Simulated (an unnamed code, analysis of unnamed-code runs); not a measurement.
**V_F in ScOF (P2_1/c): charge-transition levels and formation energies**

Aim: at which Fermi levels does V_F in ScOF (P2_1/c) change its charge? The model is a cell of 96 host atoms with 1 F taken out.

Calculated with the unnamed code; place-levels on PBEsol runs: charge-transition levels and formation energies with image-charge correction and potential alignment at the atomic sites.

### Step 1. The structure

The cell holds 95 atoms: 32 Sc, 32 O and 31 F. Cell: a = 10.308 Å, b = 11.472 Å, c = 10.427 Å, α = 94.5°, β = 100.0°, γ = 63.3°. It derives from ScOF (space group P2_1/c). Nearest the centre at fractional (0.140, 0.664, 0.330): Sc6 at 2.12 Å, Sc7 at 2.19 Å, Sc49 at 2.26 Å, O59 at 2.54 Å, F20 at 2.56 Å, F22 at 2.72 Å, F46 at 2.72 Å, F18 at 2.76 Å.

Screening for the image-charge correction: ε∞ = principal values (3.32, 3.97, 4.06), ε0 = principal values (9.11, 14.46, 15.47), from a response run on this crystal (DFPT, PBEsol) at that run's own cell.

The cell's shortest repeat is 10.3 Å.

### Step 2. Charge states

A transition level is the Fermi level at which two charge states cost the same, so each charge needs its own total energy, at its own relaxed structure.

Each atom starts 0.08 Å or so off its site in a random direction. Forces are taken at the zone centre alone. The cell holds 1 electron fewer than the neutral one, with a uniform background that keeps it neutral on the whole.

The sampling was tested on the host first: at the k-points planned (1x1x1 Gamma-centred) its energy lies 0.002 eV an atom from the dense-mesh value, under the bound of 0.02 eV set for this test; that bounds the host's error, not the defect's.

One of the inputs; charge, spin and start change from state to state.

qp1.relax_smeared/input.yaml

```yaml
crystal:
  lattice:
    - [5.15376289, 0.0, -0.00558087]
    - [5.15376289, 10.24897956, -0.00558087]
    - [-0.8992495, 0.0, 5.13529377]
  atoms:
    - { symbol: Sc, position: [0.45571843, 0.23601029, 0.28803466] }
    - { symbol: Sc, position: [0.95571843, 0.73601029, 0.28803466] }
    - { symbol: Sc, position: [0.32226099, 0.98601029, 0.21196534] }
    - { symbol: Sc, position: [0.82226099, 0.48601029, 0.21196534] }
    - { symbol: Sc, position: [0.04428157, 0.26398971, 0.71196534] }
    - { symbol: Sc, position: [0.54428157, 0.76398971, 0.71196534] }
    - { symbol: Sc, position: [0.17773901, 0.51398971, 0.78803466] }
    - { symbol: Sc, position: [0.67773901, 0.01398971, 0.78803466] }
    - { symbol: O, position: [0.17059756, 0.37310332, 0.01194354] }
    - { symbol: O, position: [0.67059756, 0.87310332, 0.01194354] }
    - { symbol: O, position: [0.3331958, 0.12310332, 0.48805646] }
    - { symbol: O, position: [0.8331958, 0.62310332, 0.48805646] }
    - { symbol: O, position: [0.32940244, 0.12689668, 0.98805646] }
    - { symbol: O, position: [0.82940244, 0.62689668, 0.98805646] }
    - { symbol: O, position: [0.1668042, 0.37689668, 0.51194354] }
    - { symbol: O, position: [0.6668042, 0.87689668, 0.51194354] }
    - { symbol: F, position: [0.27910227, 0.66363109, 0.65905992] }
    - { symbol: F, position: [0.77910227, 0.16363109, 0.65905992] }
    - { symbol: F, position: [0.14363556, 0.91363109, 0.84094008] }
    - { symbol: F, position: [0.64363556, 0.41363109, 0.84094008] }
    - { symbol: F, position: [0.22089773, 0.83636891, 0.34094008] }
    - { symbol: F, position: [0.72089773, 0.33636891, 0.34094008] }
    - { symbol: F, position: [0.35636444, 0.58636891, 0.15905992] }
    - { symbol: F, position: [0.85636444, 0.08636891, 0.15905992] }
  supercell: [2, 1, 2]
  defects: [{ vacancy: 16 }]
total_charge: 1
basis:
  ecutwfc: 420
  xc_grid: 2
hamiltonian:
  xc: pbesol
kpoints:
  mp_grid: { grid: [1, 1, 1] }
scf:
  occupations: { method: fermi_dirac, width: 0.01 }
  max_iter: 80
output:
  forces: true
  charged_corrections:
    epsilon: [[3.33, 0.0, -0.09], [0.0, 4.06, 0.0], [-0.09, 0.0, 3.96]]
    static_epsilon: [[9.23, 0.0, -0.78], [0.0, 15.47, 0.0], [-0.78, 0.0, 14.34]]
relax:
  f_tol: 0.01
  max_steps: 80
  random_displacement: { amplitude: 0.08, seed: 7 }
checkpoint:
  write: "../qp1.relax_smeared.run"
  compress: false
  write_wavefunctions: true
  write_every: 100000
```

Started as:

```console
> dft run input.yaml --threads 4 --pin off --max-ram 7536MiB --backend cpu --events-out ev --progress --plain --runs-dir out
```

The run of this state that the levels use, under PBEsol:

qp1.point/input.yaml

```yaml
crystal:
  checkpoint: "../qp1.relax_smeared.run"
  host: checkpoint
total_charge: 1
basis:
  ecutwfc: 420
  xc_grid: 2
hamiltonian:
  xc: pbesol
kpoints:
  mp_grid: { grid: [1, 1, 1] }
scf:
  occupations: { method: fermi_dirac, width: 0.01 }
  max_iter: 80
output:
  forces: true
  eigenvalues: true
  charged_corrections:
    epsilon: [[3.33, 0.0, -0.09], [0.0, 4.06, 0.0], [-0.09, 0.0, 3.96]]
    static_epsilon: [[9.23, 0.0, -0.78], [0.0, 15.47, 0.0], [-0.78, 0.0, 14.34]]
    defect_position: [0.139551, 0.663631, 0.32953]
  eigenstates: { localisation: true }
  populations: true
  band_densities: [{ bands: [v1, v1] }, { bands: [c1, c1] }]
  write_density: true
  write_potential: true
  volumetric_format: npy
checkpoint:
  read: "../qp1.relax_smeared.run"
  write: "../qp1.point.run"
  compress: false
  write_wavefunctions: false
  write_every: 100000
```

Relaxations under PBEsol at the zone centre alone; times on 4 threads of Intel Xeon 6975P-C (Granite Rapids), shared host:

| charge | moment (μB) | occupations | outcome | steps | largest displacement against the far atoms (Å) | time |
| --- | --- | --- | --- | --- | --- | --- |
| +1 | 0 | fermi-dirac | converged | 6 | 0.28 | 33 s |
| 0 | 1 | fermi-dirac | converged | 5 | 0.10 | 60 s |

Single points under PBEsol at the zone centre alone; times on 4 threads of Intel Xeon 6975P-C (Granite Rapids), shared host:

| charge | moment (μB) | occupations | outcome | time |
| --- | --- | --- | --- | --- |
| +1 | 0 | fermi-dirac | converged | 5.7 s |
| 0 | 1 | fermi-dirac | converged | 19 s |

Distances (Å) from the ideal centre to the nearest atoms after relaxation with PBEsol:

| charge | moment (μB) | 1. | 2. | 3. | 4. | 5. | 6. |
| --- | --- | --- | --- | --- | --- | --- | --- |
| 0 | 1 | Sc 2.13 | Sc 2.22 | Sc 2.28 | O 2.46 | F 2.53 | F 2.70 |
| +1 | 0 | O 2.27 | Sc 2.29 | Sc 2.34 | F 2.37 | Sc 2.38 | F 2.50 |

### Step 3. place-levels, PBEsol

A charged cell interacts with its images and the background, and its potential has another zero than the host's. place-levels removes the first by a point-charge model, screened by the static dielectric constant since the ions have relaxed around the charge, and the second by comparing potentials at atoms far from the defect.

The host is a run of the defect-free crystal in the same cutoffs, grids and k-points, so that basis and sampling errors cancel in part in the differences. Its band edges come from a run of the primitive cell that searches the zone for them. The host is run in a cell of 24 atoms on a matching mesh. Chemical potentials are energies per atom of F (F2 molecule), run with the same functional and cutoff.

levels.point.yaml

```yaml
host:
  run: host.point.run
  levels_from: { run: edges.point.run }
states: [qp1.point.run, q0_M1.point.run]
geometry_from:
  qp1.point.run: qp1.relax_smeared.run
  q0_M1.point.run: q0_M1.relax_smeared.run
  host.point.run: host.relax.run
chemical_potentials:
  F:
    energy: -797.642924
    dataset: <sha256 of the dataset>
epsilon:
  - [3.33, 0.0, -0.09]
  - [0.0, 4.06, 0.0]
  - [-0.09, 0.0, 3.96]
static_epsilon:
  - [9.23, 0.0, -0.78]
  - [0.0, 15.47, 0.0]
  - [-0.78, 0.0, 14.34]
vertical:
  - { from: qp1.point.run, to: qp1.point_neutral.run }
```

Started as:

```console
> dft place-levels levels.point.yaml -- --threads 4 --pin off --max-ram 7536MiB
```

Numbers of over 12 decimals in the logs are rounded to 6 here.

Log:

```text
[... repeated set-up lines and file paths are left out, and long positions are rounded to six places ...]
(+1/0) 3.759 eV above the valence edge, 0.796 eV under the conduction edge
formation energy of charge +1: +2.481 eV with the Fermi level at the valence edge
formation energy of charge 0: +6.240 eV with the Fermi level at the valence edge
vertical +1 to 0: no energy, since no alignment is typed
  the change from vertical[0].from (qp1.point.run) to vertical[0].to (qp1.point_neutral.run): by its potential at epsilon [[3.33, 0, -0.09], [0, 4.06, 0], [-0.09, 0, 3.96]] it stands at 0.128 0.679 0.326, with an rms radius of about 3.3 Å (1.9 2.1 1.7 Å [...]
  edges by pbesol of host.levels_from (edges.point.run), its mesh sampled to repeats of 30.75 Å (the valence edge -0.005 eV and the conduction edge -0.100 eV from those of the host's own run), gap 4.555 eV; the host is sampled to repeats of 10.31 Å
  the defect's cells are sampled to repeats of 10.31 Å, like sampling
  charge +1: -110527.5751 eV with its correction of +0.067 eV, at epsilon [[9.23, 0, -0.78], [0, 15.47, 0], [-0.78, 0, 14.34]], aligned at sites: -0.0903 eV, mean over 44 atomic sites at or beyond 5.15 Å from the defect at [0.1396, 0.6636, 0.3295], with [...]
  charge 0: +0.000 eV for its dipole among its images, +0.000 omitted
  of states[0] (qp1.point.run): it parts from the run at its places by a charge that spreads by about 1.9 Å along one vector (1.6 Å or more is wide), by its potential at epsilon [[3.33, 0, -0.09], [0, 4.06, 0], [-0.09, 0, 3.96]], taken for that of held ions [...]
  of states[1] (q0_M1.point.run): its only k-point is the zone centre, where a defect's energies can be off by tenths of an eV or more: see "From the zone centre to a mesh" in the quickstart; stability_check_not_made
  of vertical[0].from (qp1.point.run): its only k-point is the zone centre, where a defect's energies can be off by tenths of an eV or more: see "From the zone centre to a mesh" in the quickstart; [...]
  vertical[0].to (qp1.point_neutral.run): levels filled in part (TS 0.004 eV): its energy is of no whole electron's
  of vertical[0].to (qp1.point_neutral.run): its only k-point is the zone centre, where a defect's energies can be off by tenths of an eV or more: see "From the zone centre to a mesh" in the quickstart; [...]
```

Elapsed: 0.17 s, on 4 threads of Intel Xeon 6975P-C (Granite Rapids), shared host.

Levels between the charges placed, in eV above the valence top:

|  | gap (eV) | (+1/0) |
| --- | --- | --- |
| PBEsol | 4.55 | 3.76 |

Corrections by state:

| charge | moment (μB) | image terms and alignment (eV) | band filling (eV) | ε used | over the lowest of its charge, as the program ranks them, band filling apart (eV) |
| --- | --- | --- | --- | --- | --- |
| +1 | 0.0 | 0.067 | - | principal values (9.11, 14.46, 15.47) | 0.000 |
| 0 | 1.0 | 0.000 | - | - | 0.000 |

The charged structures listed were also run neutral, and place-levels reads from each pair, by the potential or the spins, how wide the charge is by which they differ; that can be the carrier of either run.

| charge | rms radius (Å) | spread where it is widest against the cell (Å) | wide from (Å) | reading |
| --- | --- | --- | --- | --- |
| +1 | 3.3 | 1.93 | 1.58 | wide |

The neutral runs of these pairs need not share the spin of the lowest neutral state, and very wide values only mean spread over the cell.

From the program's caveats on the states, each cut to its opening words:

- charge +1: it parts from the run at its places by a charge that spreads by about 1.9 Å along one vector (1.6 Å or more is wide), by its potential at epsilon [[3.33, 0, [...]
- charge +1, 0 (1 μB): its only k-point is the zone centre, where a defect's energies can be off by tenths of an eV or more
- charge +1: its displacements don't fall off away from the defect: farther atoms stand 0.021 Å off the host's places
- charge 0 (1 μB): flagged: stability check not made

Chemical potentials of the elements' reference phases, run alike. Formation energy by charge state (elemental references; gap 4.55 eV):

| charge | at valence top (eV) | at conduction bottom (eV) | correction included (eV) |
| --- | --- | --- | --- |
| +1 | 2.48 | 7.04 | 0.07 |
| 0 | 6.24 | 6.24 | 0.00 |

Fermi level (eV), lowest formation energy (eV) and a bar from the least value:
```
     0.00       2.48 
     0.41       2.90 ###
     0.83       3.31 #######
     1.24       3.72 ##########
     1.65       4.14 #############
     2.07       4.55 #################
     2.49       4.97 ####################
     2.90       5.38 #######################
     3.31       5.80 ##########################
     3.73       6.21 ##############################
     4.14       6.24 ##############################
     4.55       6.24 ##############################
```

### Step 4. What came out

```json
{"gap of the host": "4.55 eV (PBEsol)", "level (plus 1/0)": "3.76 eV above the valence top", "lowest of the charges placed, just above the valence top (0.02 eV)": "+1", "lowest of the charges placed, just below the conduction bottom (0.02 eV)": "0", "lowest formation energy at mid-gap of the charges run, elemental references": "4.76 eV"}
```

What this shows: Of the charges placed (0 and +1), the lowest changes at 3.76 eV (+1/0) above the valence top, in a gap of 4.55 eV. Charges above +1 and below 0 were not placed, so these runs say nothing of levels that involve them. States placed: +1 at 0 μB; 0 at 1 μB. Other spin states or structures, where not listed, weren't placed. Limits: sampling at the zone centre alone can move energies of charged and open-shell states by tenths of an eV or more in cells of this size; PBEsol makes the gap too small and tends to spread out bound carriers; where a gas molecule sets a chemical potential or the host's formation energy, its binding is uncorrected.

[Logs are printed without paths, hosts, clocks, repeated set-up lines and the standing remarks that a program may print on its own settings, such as how far it seeks lower states.]

[Hosts, paths, dates, database ids (printed as entryN), source tags and the programs' standing remarks are cut or masked in the printed files.]

[Where a table of states has a column of steps, it counts the stored structures, which are thinned; the runs took as many ionic steps or more.]

[A defect's name tells the site on which it was built; relaxed atoms can leave that site.]

[For some hosts the program warned that the k-mesh of the response run may be too coarse for force constants and the static dielectric constant; such warnings are not shown here.]
